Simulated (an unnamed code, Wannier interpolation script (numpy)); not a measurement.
# AgI: Hall response under strain, part 2 of 2

How sensitive is the Hall response of AgI to the lattice?

unnamed code; LDA, plane waves, spinors with spin–orbit coupling; Wannier interpolation.

So far. Step 6 (The Wannier set): The run wrote the overlaps, projections and energies for the next step. Step 8 (The state with spin–orbit coupling, the unnamed code): The run, held to time reversal, converged; its Fermi energy lies at 11.03 eV on this program's zero.

The database entry behind the starting cell lists a pressure of 6.4 GPa, so it need not match the best structure at ambient conditions.

## (9) Overlaps and projections

Level of this step: LDA plane-wave DFT on spinors with spin-orbit coupling, PAW potentials; Wannier functions (unnamed code).

The Wannier step is made anew for this run.

Trial orbitals: Ag 5s, Ag 4d, I 5s and I 5p (20 spinor functions). The windows are counted from the Fermi energy of the run before: outer to 10.0 eV above it, frozen to -0.4 eV.

Input file input.yaml:

```yaml
crystal:
  lattice:
    - [0.0, 2.95749694, 2.95749694]
    - [2.95749694, 0.0, 2.95749694]
    - [2.95749694, 2.95749694, 0.0]
  atoms:
    - { symbol: Ag, position: [0.5, 0.5, 0.5] }
    - { symbol: I, position: [0.0, 0.0, 0.0] }
kpoints:
  mp_grid: { grid: [6, 6, 6] }
scf:
  occupations: { method: fermi_dirac, width: 0.05 }
  n_extra_bands: 4
  max_iter: 120
hamiltonian:
  xc: lda
magnetization:
  noncollinear: true
  spin_orbit: true
checkpoint:
  read: ck
output:
  wannier:
    kmesh: [4, 4, 4]
    projections:
      - { species: Ag, l: s, shell: 5 }
      - { species: Ag, l: d, shell: 4 }
      - { species: I, l: s, shell: 5 }
      - { species: I, l: p, shell: 5 }
    seedname: w
    disentanglement: { window: [-3.07, 21.03], frozen_window: [-3.07, 10.62] }
```

The run is started by

```
$ dft run input.yaml --threads 4 --pin off --max-ram 9216MiB --backend cpu --events-out ev --progress --plain --runs-dir out
```

Numbers of over 12 decimals in the logs are rounded to 6 here.

The log of the run:

```text
[...]
Crystal: 2 atoms, lattice volume = 51.737 Å³
Basis set: ecut = 420 eV, 965 PW (Γ)
Bands: 40, of which v1, the nominal top of the filled ones, is band 36 counted from 1 (35 counted from 0)
Symmetry: 48 space group operations + 48 with time reversal
[...]
k-points: 16 of 216
Projection manifold: j_resolved (fully-relativistic pseudo-atomic orbitals)
[...]
--- Band table (eV; the first three rows and the last of 16) ---
  k-point 0: bands = [... 32 lower, 9.5302, 9.5302, 9.5302, 9.5302, 11.6707, 11.6707, 18.8730, 18.8730]
  k-point 1: bands = [... 32 lower, 9.3758, 9.3758, 9.9451, 9.9451, 13.1213, 13.1213, 17.2105, 17.2105]
  k-point 2: bands = [... 32 lower, 10.1382, 10.1382, 10.6734, 10.6734, 13.9451, 13.9451, 16.3379, 16.3379]
  k-point 15: bands = [... 32 lower, 7.9612, 7.9612, 8.3768, 8.3768, 12.8513, 12.8513, 16.7765, 16.7765]
[key lines of the parts left out:]
SCF converged after 3 iterations
Magnetization: |M| = 0.0000 μB,  M = (+0.0000, +0.0000, +0.0000) μB
Free energy (F): -14819.421758 eV
Fermi energy:    11.027645 eV
```

Run time: 2.1 s. Hardware: 4 threads of AMD EPYC 9R45 (Zen 5), shared host; peak memory 0.57 GiB.

The run warns that some states missed the solver's threshold; the test on the path below shows whether that reached the model.

The run wrote the overlaps, projections and energies for the next step.

## (10) Interpolation on dense meshes

The script again builds its own model from the overlaps and sums it.

Input file berry.in:

```
seed = w
model = projections
fermi_energy = 11.02762
temperature = 300
threads = 4
electrons = 18
meshes = 28 28 28  60 60 60  92 92 92
reduce_mesh = true
outer_window = -3.07 20.32
frozen_window = -3.07 10.87
subspace_iterations = 15
spread_steps = 150
start = atomic
broadening = 0.05
bands_file = bands.tsv
path = 0 0 0  0.5 0 0.5  0.625 0.25 0.625  0.375 0.375 0.75  0 0 0  0.5 0.5 0.5
check_window = 0.3
```

The run is started by

```
$ python berry.py berry.in
```

The log of the run:

```text
Wannier interpolation of Berry-phase quantities

 bands 52, functions 20, k-points 64 (4 4 4), neighbours 8
 states in the outer window: 24 to 32; frozen: 16 to 18
 subspace: Omega_I = 23.6926 A^2 after 15 iterations; least singular value of the projections 4.54e-01; spread descent 13 steps; share on the trial orbitals 0.9918
 total spread 29.2688 A^2
   n      centre (A)                     spread (A^2)
   1    2.9575    2.9575    2.9575     3.0310
   2    2.9575    2.9575    2.9575     3.0310
   3    2.9575    2.9575    2.9575     0.7595
   4    2.9575    2.9575    2.9575     0.7595
   5    2.9575    2.9575    2.9575     0.7380
   6    2.9575    2.9575    2.9575     0.7380
[...]
sums are averaged over 96 operations of the point group (48 with time reversal)
 Fermi level of the model for 18 electrons at 300 K: 11.0081 eV (-19 meV from the typed one)

 bands on the path within 0.3 eV of the Fermi level: miss against the run's own, r.m.s. 64.5 meV, largest 245 meV (56 levels)
 model ready after 1 s

 anomalous Hall conductivity at the Fermi level (S/cm)
   mesh            T = 0: yz          zx          xy    |  T: yz          zx          xy       seconds   points summed
   28   28   28          0.0         0.0         0.0  |         0.0         0.0         0.0       2.1     21952
   60   60   60          0.0         0.0         0.0  |         0.0         0.0         0.0       0.8      7680
   92   92   92          0.0         0.0         0.0  |         0.0         0.0         0.0       2.2     23296
 mesh 28 28 28: spin Hall z:xy x:yz y:zx     -10.2     -10.2     -10.2; orbital      47.2      47.2      47.2; Nernst   0.000   0.000   0.000
 mesh 60 60 60: spin Hall z:xy x:yz y:zx     -10.2     -10.2     -10.2; orbital      47.2      47.2      47.2; Nernst   0.000   0.000   0.000
 mesh 92 92 92: spin Hall z:xy x:yz y:zx     -10.2     -10.2     -10.2; orbital      47.2      47.2      47.2; Nernst   0.000   0.000   0.000
 largest part removed by the averaging on the shifted mesh 28 28 28 (noise of model and mesh): ahc 0, shc 0, ohc 0

 at the Fermi level, T = 300 K: states below 18.000, density of states 0.137 /eV a cell
[...]
plasma energies xx yy zz (eV):    0.658    0.658    0.658
[...]
spin Hall conductivity ((hbar/e) S/cm); rows current, columns field
   x         0.0        0.0        0.0
             0.0        0.0      -10.2
             0.0       10.2        0.0
   y         0.0        0.0       10.2
             0.0        0.0        0.0
           -10.2        0.0        0.0
   z         0.0      -10.2        0.0
            10.2        0.0        0.0
             0.0        0.0        0.0
 orbital (atom-centred) Hall conductivity ((hbar/e) S/cm); rows current, columns field
   x         0.0        0.0        0.0
             0.0        0.0       47.2
             0.0      -47.2        0.0
   y         0.0        0.0      -47.2
             0.0        0.0        0.0
            47.2        0.0        0.0
   z         0.0       47.2        0.0
           -47.2        0.0        0.0
             0.0        0.0        0.0
[...]
done after 6 s
```

Run time: 6.5 s. Hardware: 4 threads; peak memory 0.16 GiB; 22 s of CPU time.

The model misses the run's bands near the Fermi energy by more than 50 meV r.m.s. or 400 meV, so its sums are not taken as properties.

This step gave:

```yaml
least_singular_value_of_the_projections: 0.4535
miss_along_the_path_near_the_fermi_energy_r_m_s: 0.06449 eV
miss_along_the_path_near_the_fermi_energy_largest: 0.2445 eV
```

## (11) Summary of results

| Property | Result |
| --- | --- |
| comparison | none obtained |

In words: Fewer than two runs gave values that stand (unstrained: the model missed its limits, volume strain +0.060: the model missed its limits and volume strain +0.030: the model missed its limits), so the series gives no comparison.

[Logs and program files are shortened in this print: banners, set-up blocks, solver, clock and traceback lines can be left out without a mark of their own.]

[Logs are printed without paths, hosts, clocks, repeated set-up lines and the standing remarks that a program may print on its own settings, such as how far it seeks lower states.]

[Hosts, paths, dates, database ids (printed as entryN), source tags and the programs' standing remarks are cut or masked in the printed files.]

[Where a cell is said to come from a database of computed structures, the database is the Materials Project.]

[Lattice constants of own cells that a recipe calls measured were typed without a cited source.]
